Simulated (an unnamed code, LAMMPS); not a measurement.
# Gaps and forces of liquid aqueous KCl at 298 K (187 atoms) up the ladder of functionals

Aim: see how levels and forces of liquid aqueous KCl at 298 K (187 atoms) change from semilocal to hybrid functionals, and at what cost.

Main program and level: unnamed code; Kohn-Sham DFT, PBE, PAW (set soft_2), plane waves.

Most raw output is cut from this account.

## (1) The structure

The cell holds 187 atoms: 59 O, 118 H, 5 K and 5 Cl. Its edges and angles: a = 12.675 Å, b = 12.675 Å, c = 12.675 Å, α = 90.0°, β = 90.0°, γ = 90.0°. 59 H2O, 5 K+, 5 Cl- placed at random, at 1.17 g/cm³; overlaps pushed apart, then 10 ps at 398 K with Joung-Cheatham ions (J. Phys. Chem. B 112, 9020 (2008)); SPC/E water (Berendsen, Grigera and Straatsma, J. Phys. Chem. 91, 6269 (1987)). Snapshot after 20 ps at 298 K and fixed volume. The starting density is a measured one.

Before any run, some limits are plain. The network of contacts between molecules at the start is that of the classical potential that made the cell, and needn't be the one that DFT or experiment would give. The functional has no dispersion term, which matters for the binding between molecules or layers. Only the Γ point is sampled, in a cell whose shortest periodic width is 13 Å.

## (2) Making the structure

A classical potential supplies the starting structure, since it reaches far longer times than DFT.

This step: classical MD, Joung-Cheatham ions (J. Phys. Chem. B 112, 9020 (2008)); SPC/E water (Berendsen, Grigera and Straatsma, J. Phys. Chem. 91, 6269 (1987)) (LAMMPS 22 Jul 2025 - Update 4).

in.lmp reads:

```
# liquid aqueous KCl
units real
atom_style full
boundary p p p
bond_style harmonic
angle_style harmonic
dihedral_style opls
improper_style harmonic
special_bonds lj 0 0 0.5 coul 0 0 0.75
read_data data.lmp
neigh_modify delay 0 every 1 check yes one 4000
comm_modify cutoff 12.0
timestep 0.5
thermo_style custom step time temp pe press density
thermo_modify norm yes
# push overlapping molecules apart
pair_style soft 2.6
pair_coeff * * 0.0
variable a equal ramp(1,60)
fix ad all adapt 1 pair soft a * * v_a
velocity all create 398 242330 mom yes dist gaussian
fix lim all nve/limit 0.03
fix lan all langevin 398 398 50 242331 zero yes
thermo 1000
run 3000 post no
unfix ad
pair_style lj/cut/coul/long 9.0
pair_modify mix arithmetic tail yes
pair_coeff 1 1 0.1553 3.1660   # O
pair_coeff 2 2 0.0000 1.0000   # H
pair_coeff 3 3 0.4297 2.8384   # K
pair_coeff 4 4 0.0128 4.8305   # Cl
kspace_style pppm 1.0e-4
thermo 100
# [... 17 lines left out ...]
compute msd all msd com yes
thermo 5000
fix md all nvt temp 298 298 100
run 20000 post no
print "== T298: mean square displacement over the hold $(c_msd[4]:%.2f) A^2"
unfix md
uncompute msd
write_dump all custom T298.dump id type xs ys zs modify sort id
```

The run is started by

```
$ lmp -in in.lmp -log none -nocite
```

The input also reads data.lmp (atoms, bonds and types; not printed here).

## (3) Plane-wave single point

This run is the reference for what follows, at a cutoff of 420 eV.

input.yaml reads:

```yaml
crystal:
  lattice:
    - [12.67501, 0.0, 0.0]
    - [0.0, 12.67501, 0.0]
    - [0.0, 0.0, 12.67501]
  atoms:
    - { symbol: O, position: [0.31274, 0.34962, 0.3831] }
    - { symbol: H, position: [0.30259, 0.42008, 0.41711] }
    - { symbol: H, position: [0.38793, 0.32714, 0.39112] }
    - { symbol: O, position: [0.08467, 0.50114, 0.18114] }
    - { symbol: H, position: [0.09239, 0.57849, 0.16767] }
    - { symbol: H, position: [0.01038, 0.47914, 0.16626] }
    - { symbol: O, position: [0.36447, 0.87077, 0.1202] }
    - { symbol: H, position: [0.35818, 0.94712, 0.10136] }
    - { symbol: H, position: [0.29242, 0.83952, 0.12777] }
    - { symbol: O, position: [0.3538, 0.19119, 0.87705] }
    - { symbol: H, position: [0.42746, 0.21129, 0.85716] }
    - { symbol: H, position: [0.30668, 0.25413, 0.87048] }
    - { symbol: O, position: [0.86776, 0.39827, 0.10883] }
    - { symbol: H, position: [0.85679, 0.40357, 0.18678] }
    - { symbol: H, position: [0.88025, 0.32291, 0.0891] }
    - { symbol: O, position: [0.16827, 0.11731, 0.77192] }
    - { symbol: H, position: [0.11008, 0.11455, 0.82513] }
    - { symbol: H, position: [0.23685, 0.13054, 0.80861] }
    - { symbol: O, position: [0.22434, 0.37137, 0.8422] }
    - { symbol: H, position: [0.23572, 0.40298, 0.91359] }
    - { symbol: H, position: [0.14783, 0.3757, 0.82342] }
    - { symbol: O, position: [0.38145, 0.89191, 0.88332] }
    - { symbol: H, position: [0.37425, 0.95086, 0.93525] }
    - { symbol: H, position: [0.31014, 0.87203, 0.85605] }
    - { symbol: O, position: [0.54337, 0.38136, 0.66965] }
    - { symbol: H, position: [0.58328, 0.39493, 0.60296] }
    - { symbol: H, position: [0.56836, 0.31388, 0.70198] }
    - { symbol: O, position: [0.07243, 0.91656, 0.50012] }
    - { symbol: H, position: [0.06368, 0.88577, 0.42801] }
    - { symbol: H, position: [0.11896, 0.86967, 0.54326] }
    - { symbol: O, position: [0.67466, 0.0751, 0.03616] }
    - { symbol: H, position: [0.67801, 0.99703, 0.0253] }
    [... 149 atom lines left out ...]
    - { symbol: K, position: [0.53734, 0.97184, 0.7627] }
    - { symbol: Cl, position: [0.31704, 0.55996, 0.50561] }
    - { symbol: Cl, position: [0.5986, 0.21075, 0.82114] }
    - { symbol: Cl, position: [0.17237, 0.73111, 0.17438] }
    - { symbol: Cl, position: [0.69869, 0.45956, 0.48166] }
    - { symbol: Cl, position: [0.68031, 0.85053, 0.96911] }
kpoints:
  mp_grid: { grid: [1, 1, 1] }
hamiltonian:
  xc: pbe
scf:
  occupations: { method: fermi_dirac, width: 0.025 }
output:
  forces: true
  stress: true
  populations: true
  dos:
    method: { smearing: { sigma: 0.08 } }
    de: 0.1
    projected: { site_lists: { Cl: [Cl], H: [H], K: [K], O: [O] } }
  eigenvalues: true
  write_density: true
  write_potential: true
  volumetric_format: npy
```

The run is started by

```
$ dft run input.yaml --threads 5 --pin off --max-ram 81920MiB --backend cuda --events-out ev --progress --plain --runs-dir out
```

Elapsed: 3 s, on 1 × NVIDIA H100 80GB HBM3 with 5 threads of AMD EPYC 7R13 (Zen 3), shared host; peak memory 1.3 GiB.

That memory is the host's; the program planned up to 5.3 GiB on the GPU.

The program notes that the exchange-correlation potential is rough where the density is thin.

Read from the output:

- free energy: -48478.8269 eV
- free energy per atom: -259.2451 eV/atom
- SCF cycles: 9
- pressure: -1.233 GPa
- r.m.s. force component: 0.5489 eV/Å
- longest force: 1.785 eV/Å
- Fermi energy: 0.4745 eV
- gap (highest filled to lowest empty level): 3.716 eV
- spilling of the projection: 0.009877

The r.m.s. force component of 0.55 eV/Å and the pressure of -1.2 GPa set the scale for the differences below.

## (4) Functional HSE06

HSE06 mixes in a quarter of exact exchange at short range, which counters self-interaction, at a higher cost.

This step: Kohn-Sham DFT, HSE06, PAW (set soft_2), plane waves (unnamed code).

Changes to input.yaml since step 3:

```diff
@@ -10,3 +10,3 @@
 hamiltonian:
-  xc: pbe
+  xc: hse06
 scf:
@@ -22,4 +22 @@
   eigenvalues: true
-  write_density: true
-  write_potential: true
-  volumetric_format: npy
```

Run time: 45 s. Hardware: 1 × NVIDIA H100 80GB HBM3 with 5 threads; peak memory 5.2 GiB; 2.5 min of CPU time.

That memory is the host's; the program planned up to 6 GiB on the GPU.

The program notes that the exchange threshold is loose for the stress and the SCF threshold is loose for the stress.

Forces differ from the reference by 348 meV/Å r.m.s., 63 % of their size; the pressure by -2.0 GPa and the gap by +1.8 eV.

Read from the output:

```yaml
free_energy: -48477.1412 eV
free_energy_per_atom: -259.2360 eV/atom
scf_cycles: 15
pressure: -3.26 GPa
r_m_s_force_component: 0.8242 eV/Å
longest_force: 2.321 eV/Å
fermi_energy: -0.01292 eV
spacing_of_highest_filled_and_lowest_empty_level: 5.515 eV
spilling_of_the_projection: 0.009819
```

Length of the force by element and coordination:

```csv
element,coordination,atoms,mean length of the force (eV/Å),spread,least,most
Cl,all,5,0.432,0.132,0.267,0.636
Cl,0,2,0.451,0.184,0.267,0.636
Cl,1,3,0.419,0.0771,0.354,0.528
H,all,118,1.54,0.328,0.578,2.32
K,all,5,0.482,0.187,0.225,0.722
K,6,3,0.514,0.163,0.325,0.722
K,7,2,0.435,0.210,0.225,0.645
O,all,59,1.16,0.355,0.201,2.01
O,2,34,1.16,0.398,0.201,2.01
O,3,21,1.17,0.284,0.431,1.73
O,4,4,1.04,0.276,0.758,1.38
```

Löwdin charges by element and coordination (they lack the spilled electrons, 0.029 e an atom on average):

```csv
element,coordination,atoms,mean charge (e),spread,least,most
Cl,all,5,-0.554,0.0209,-0.586,-0.523
Cl,0,2,-0.538,0.0144,-0.552,-0.523
Cl,1,3,-0.565,0.017,-0.586,-0.544
H,all,118,0.392,0.0149,0.352,0.438
K,all,5,0.851,0.0084,0.838,0.863
K,6,3,0.847,0.0071,0.838,0.855
K,7,2,0.857,0.0066,0.850,0.863
O,all,59,-0.718,0.0312,-0.791,-0.652
O,2,34,-0.704,0.0257,-0.756,-0.652
O,3,21,-0.731,0.029,-0.791,-0.687
O,4,4,-0.760,0.0085,-0.768,-0.748
```

Density of states as counts of states in windows of 1 eV (from the Fermi level), total and the larger projections:

```csv
from (eV),to (eV),total,O p,H s,Cl p,K p
-18,-17,2.0,0.0,0.1,0.0,0.0
-17,-16,8.0,0.0,0.4,0.0,0.0
-16,-15,0.0,0.0,0.0,0.0,0.0
-15,-14,6.1,0.1,0.0,0.0,6.0
-14,-13,22.9,0.4,0.1,0.0,22.3
-13,-12,1.1,0.0,0.0,0.0,1.0
-12,-11,4.6,3.1,1.4,0.0,0.0
-11,-10,43.4,29.6,12.6,0.3,0.0
-10,-9,59.7,41.1,17.1,0.3,0.1
-9,-8,10.3,7.1,2.9,0.1,0.0
-8,-7,22.9,17.8,2.4,0.3,0.0
-7,-6,39.5,31.7,3.1,0.7,0.1
-6,-5,48.9,41.0,2.4,1.1,0.1
-5,-4,66.9,61.4,0.6,3.2,0.1
-4,-3,81.5,58.1,0.4,21.9,0.1
-3,-2,6.2,5.8,0.0,0.3,0.0
-2,2,0.0,0.0,0.0,0.0,0.0
2,3,2.0,0.1,1.0,0.0,0.0
3,4,2.1,0.2,1.2,0.0,0.0
4,5,14.3,1.1,7.5,0.1,0.0
```

The curve was stored every 0.10 eV, coarse against its broadening of 0.08 eV, so these counts are rough.

Between -26 and -18 eV lie 118 more states.

The levels nearest the highest filled one (over half full), pooled over k-points and spins:

```csv
level less the highest filled one (eV),occupation
-0.407,2
-0.384,2
-0.367,2
-0.193,2
-0.165,2
0,2
5.51,0
6.35,0
6.82,0
6.85,0
7.07,0
7.17,0
```

## (5) Functional r2SCAN (500 eV)

The meta-GGA r2SCAN uses the kinetic energy density as well as the density and its gradient. Besides, the cutoff goes from 420 to 500 eV.

This step: Kohn-Sham DFT, r2SCAN, PAW (set soft_2), plane waves (unnamed code).

Changes to input.yaml since step 4:

```diff
@@ -10,3 +10,3 @@
 hamiltonian:
-  xc: hse06
+  xc: r2scan
 scf:
```

Wall time 7.2 s (1 × NVIDIA H100 80GB HBM3 with 5 threads); peak memory 1.7 GiB.

That memory is the host's; the program planned up to 6.3 GiB on the GPU.

Forces differ from the reference by 259 meV/Å r.m.s., 47 % of their size; the pressure by -2.1 GPa and the gap by +0.58 eV.

## (6) Functional LDA

LDA has no gradient correction and tends to overbind.

This step: Kohn-Sham DFT, LDA, PAW (set soft_2), plane waves (unnamed code).

Changes to input.yaml since step 5:

```diff
@@ -10,3 +10,3 @@
 hamiltonian:
-  xc: r2scan
+  xc: lda
 scf:
```

The job ended after 4.5 s (1 × NVIDIA H100 80GB HBM3 with 5 threads; peak memory 1.3 GiB).

That memory is the host's; the program planned up to 5.3 GiB on the GPU.

Forces differ from the reference by 170 meV/Å r.m.s., 31 % of their size; the pressure by -1.9 GPa and the gap by -0.27 eV.

## (7) Functional PBE0

PBE0 mixes in a quarter of exact exchange at all ranges.

This step: Kohn-Sham DFT, PBE0, PAW (set soft_2), plane waves (unnamed code).

Changes to input.yaml since step 6:

```diff
@@ -10,3 +10,3 @@
 hamiltonian:
-  xc: lda
+  xc: pbe0
 scf:
```

Wall time 52 s (1 × NVIDIA H100 80GB HBM3 with 5 threads); peak memory 5.2 GiB.

That memory is the host's; the program planned up to 6 GiB on the GPU.

Forces differ from the reference by 349 meV/Å r.m.s., 64 % of their size; the pressure by -2.0 GPa and the gap by +2.6 eV.

## (8) Functional PBEsol

PBEsol restores the gradient expansion of exchange for slowly varying densities and usually gives shorter bonds in solids than PBE.

This step: Kohn-Sham DFT, PBEsol, PAW (set soft_2), plane waves (unnamed code).

Changes to input.yaml since step 7:

```diff
@@ -10,3 +10,3 @@
 hamiltonian:
-  xc: pbe0
+  xc: pbesol
 scf:
```

Wall time 5.8 s (1 × NVIDIA H100 80GB HBM3 with 5 threads); peak memory 1.3 GiB.

That memory is the host's; the program planned up to 5.3 GiB on the GPU.

Forces differ from the reference by 100 meV/Å r.m.s., 18 % of their size; the pressure by -0.69 GPa and the gap by -0.027 eV.

## (9) Functional B3LYP

B3LYP mixes in a fifth of exact exchange at all ranges, with LYP correlation.

This step: Kohn-Sham DFT, B3LYP, PAW (set soft_2), plane waves (unnamed code).

Changes to input.yaml since step 8:

```diff
@@ -10,3 +10,3 @@
 hamiltonian:
-  xc: pbesol
+  xc: b3lyp
 scf:
```

Elapsed: 51 s, on 1 × NVIDIA H100 80GB HBM3 with 5 threads; peak memory 5.2 GiB.

That memory is the host's; the program planned up to 6 GiB on the GPU.

Forces differ from the reference by 317 meV/Å r.m.s., 58 % of their size; the pressure by -1.3 GPa and the gap by +2.0 eV.

## (10) Other settings

Changed here: crystal.symmetry.detect = false and hamiltonian.pseudopotentials.kind = "nc".

This step: Kohn-Sham DFT, PBE, norm-conserving pseudopotentials, plane waves (unnamed code).

Changes to input.yaml since step 9:

```diff
@@ -7,2 +7,3 @@
     [... the 187 atom lines of step 3 ...]
+  symmetry: { detect: false }
 kpoints:
@@ -10,3 +11,4 @@
 hamiltonian:
-  xc: b3lyp
+  xc: pbe
+  pseudopotentials: { kind: nc }
 scf:
@@ -16,5 +18,5 @@
   stress: true
-  populations: true
+  populations: intrinsic
   dos:
-    method: { smearing: { sigma: 0.08 } }
+    method: { smearing: { sigma: 0.1 } }
     de: 0.1
```

Run time: 7.4 s. Hardware: 1 × NVIDIA H100 80GB HBM3 with 5 threads; peak memory 2 GiB.

That memory is the host's; the program planned up to 14.2 GiB on the GPU.

Forces differ from the reference by 25 meV/Å r.m.s., 4.5 % of their size; the pressure by -0.16 GPa and the gap by -0.022 eV.

## (11) The ladder side by side

Differences are against the plane-wave reference (Kohn-Sham DFT, PBE, PAW (set soft_2), plane waves), whose r.m.s. force component is 0.549 eV/Å. Times are for 1 × NVIDIA H100 80GB HBM3 with 5 threads of AMD EPYC 7R13 (Zen 3), shared host. The reference's time includes grids, which some other runs skip.

```csv
run,"Δ force, r.m.s. (meV/Å)",share of r.m.s. force (%),Δ pressure (GPa),Δ gap (eV),cycles,time,host memory (GiB),planned on the GPU (GiB)
reference,-,-,-,-,9,3 s,1.3,5.3
functional HSE06,348,63.3,-2.03,1.80,15,45 s,5.2,6
functional r2SCAN (500 eV),259,47.2,-2.09,0.585,9,7.2 s,1.7,6.3
functional LDA,170,31.0,-1.89,-0.274,10,4.5 s,1.3,5.3
functional PBE0,349,63.6,-2.05,2.57,16,52 s,5.2,6
functional PBEsol,99.8,18.2,-0.692,-0.0269,9,5.8 s,1.3,5.3
functional B3LYP,317,57.8,-1.30,2.02,23,51 s,5.2,6
crystal.symmetry.detect = false and hamiltonian.pseudopotentials.kind = "nc",24.8,4.52,-0.162,-0.0224,12,7.4 s,2.0,14
```

## (12) The reference in detail

The comparisons rest on this run, so its electronic structure is set out here.

Neighbours are counted within 1.21 Å (H-O), 3.18 Å (O-K), 3.57 Å (Cl-K).

Length of the force by element and coordination:

```csv
element,coordination,atoms,mean length of the force (eV/Å),spread,least,most
Cl,all,5,0.429,0.129,0.270,0.627
Cl,0,2,0.449,0.179,0.270,0.627
Cl,1,3,0.416,0.076,0.359,0.523
H,all,118,1.01,0.304,0.264,1.79
K,all,5,0.476,0.198,0.215,0.737
K,6,3,0.506,0.177,0.306,0.737
K,7,2,0.433,0.217,0.215,0.650
O,all,59,0.702,0.317,0.0849,1.48
O,2,34,0.713,0.323,0.0849,1.48
O,3,21,0.731,0.293,0.130,1.28
O,4,4,0.453,0.263,0.153,0.798
```

Löwdin charges by element and coordination (they lack the spilled electrons, 0.029 e an atom on average):

```csv
element,coordination,atoms,mean charge (e),spread,least,most
Cl,all,5,-0.518,0.0222,-0.552,-0.486
Cl,0,2,-0.500,0.0144,-0.514,-0.486
Cl,1,3,-0.530,0.0177,-0.552,-0.509
H,all,118,0.382,0.0151,0.343,0.430
K,all,5,0.837,0.0088,0.824,0.850
K,6,3,0.832,0.0069,0.824,0.840
K,7,2,0.843,0.0071,0.836,0.850
O,all,59,-0.699,0.0329,-0.777,-0.631
O,2,34,-0.684,0.0265,-0.737,-0.631
O,3,21,-0.715,0.0296,-0.777,-0.669
O,4,4,-0.746,0.0079,-0.754,-0.735
```

Density of states as counts of states in windows of 1 eV (from the Fermi level), total and the larger projections:

```csv
from (eV),to (eV),total,O p,H s,Cl p,K p
-14,-13,4.6,0.0,0.0,0.0,4.5
-13,-12,16.9,0.3,0.0,0.0,16.6
-12,-11,8.5,0.2,0.0,0.0,8.3
-11,-10,5.4,3.7,1.6,0.0,0.0
-10,-9,46.3,31.4,13.6,0.3,0.1
-9,-8,58.8,40.3,17.1,0.3,0.1
-8,-7,7.4,5.1,2.1,0.1,0.0
-7,-6,24.7,18.9,2.6,0.4,0.0
-6,-5,43.0,33.9,3.3,1.0,0.1
-5,-4,48.9,40.5,2.2,1.8,0.1
-4,-3,86.1,66.6,0.7,16.9,0.1
-3,-2,59.2,50.9,0.2,7.3,0.1
-2,-1,4.1,4.0,0.0,0.0,0.0
-1,1,0.0,0.0,0.0,0.0,0.0
1,2,2.0,0.1,1.1,0.0,0.0
2,3,2.0,0.2,1.2,0.0,0.0
3,4,14.6,1.3,7.8,0.1,0.0
4,5,24.6,2.2,12.3,0.2,0.0
```

The curve was stored every 0.100 eV, coarse against its broadening of 0.08 eV, so these counts are rough.

Between -26 and -14 eV lie 128 more states.

The levels nearest the highest filled one (over half full), pooled over k-points and spins:

```csv
level less the highest filled one (eV),occupation
-0.389,2
-0.365,2
-0.34,2
-0.162,2
-0.130,2
0,2
3.72,0
4.51,0
4.98,0
5.02,0
5.25,0
5.30,0
```

Valence density in the bc plane at fractional x = 0.303, with atoms of O and H and Cl within 0.2 Å of it. It is the smooth field of the valence electrons, not physical close to the nuclei.

Values in e/Å³, 13 rows by 16 columns, each cell a mean:
```
0.0 0.0 0.1 0.2 0.1 0.0 0.1 0.1 0.3 2.5 1.3 0.1 0.0 0.0 0.1 0.1
0.0 0.0 0.6 1.2 0.6 0.1 0.1 0.0 0.0 0.1 0.1 0.0 0.0 0.3 0.6 0.1
0.0 0.0 0.1 0.2 0.1 0.1 0.1 0.3 1.2 0.4 0.0 0.0 0.0 0.1 0.1 0.0
0.0 0.0 0.0 0.0 0.0 0.0 0.0 0.6 4.5 1.4 0.0 0.0 0.0 0.0 0.0 0.0
0.0 0.0 0.0 0.0 0.4 0.9 0.2 0.1 0.8 0.3 0.0 0.0 0.1 0.1 0.0 0.0
0.0 0.1 0.2 0.2 0.4 1.1 0.6 0.2 0.8 0.8 0.2 0.2 1.5 1.3 0.1 0.0
0.0 0.0 0.1 0.1 0.1 0.1 0.2 0.3 1.3 1.4 0.4 0.1 0.5 0.8 0.1 0.0
0.0 0.0 0.0 0.0 0.3 3.1 1.8 0.3 0.3 0.4 0.1 0.0 0.0 0.1 0.4 0.2
0.1 0.5 0.4 0.0 0.2 2.3 0.9 0.1 0.1 0.2 0.1 0.0 0.0 0.2 1.2 1.0
0.2 2.7 1.9 0.1 0.0 0.1 0.1 0.0 0.1 0.5 0.5 0.1 0.0 0.0 0.1 0.2
0.0 0.3 0.3 0.0 0.1 0.2 0.1 0.0 0.0 0.1 0.2 0.1 0.1 0.3 0.2 0.0
0.1 0.1 0.0 0.0 0.0 0.3 0.4 0.1 0.0 0.1 0.1 0.0 0.1 1.0 0.6 0.1
0.1 0.2 0.1 0.0 0.0 0.1 0.4 0.2 0.6 2.7 1.6 0.1 0.0 0.1 0.1 0.0
```
Columns run along b (12.7 Å), rows up along c (12.7 Å). Atoms in or near the plane, at fractional coordinates: O at (0.35, 0.38), H at (0.42, 0.42), H at (0.84, 0.13), H at (0.25, 0.87), H at (0.87, 0.86), H at (0.38, 0.57), H at (0.96, 0.32), O at (0.60, 0.99), H at (0.53, 0.01), O at (0.53, 0.74), H at (0.53, 0.66), Cl at (0.56, 0.51).

(Continued in part 2 of 2.)

[Logs are printed without paths, hosts, clocks, repeated set-up lines and the standing remarks that a program may print on its own settings, such as how far it seeks lower states.]

[Hosts, paths, dates, database ids (printed as entryN), source tags and the programs' standing remarks are cut or masked in the printed files.]
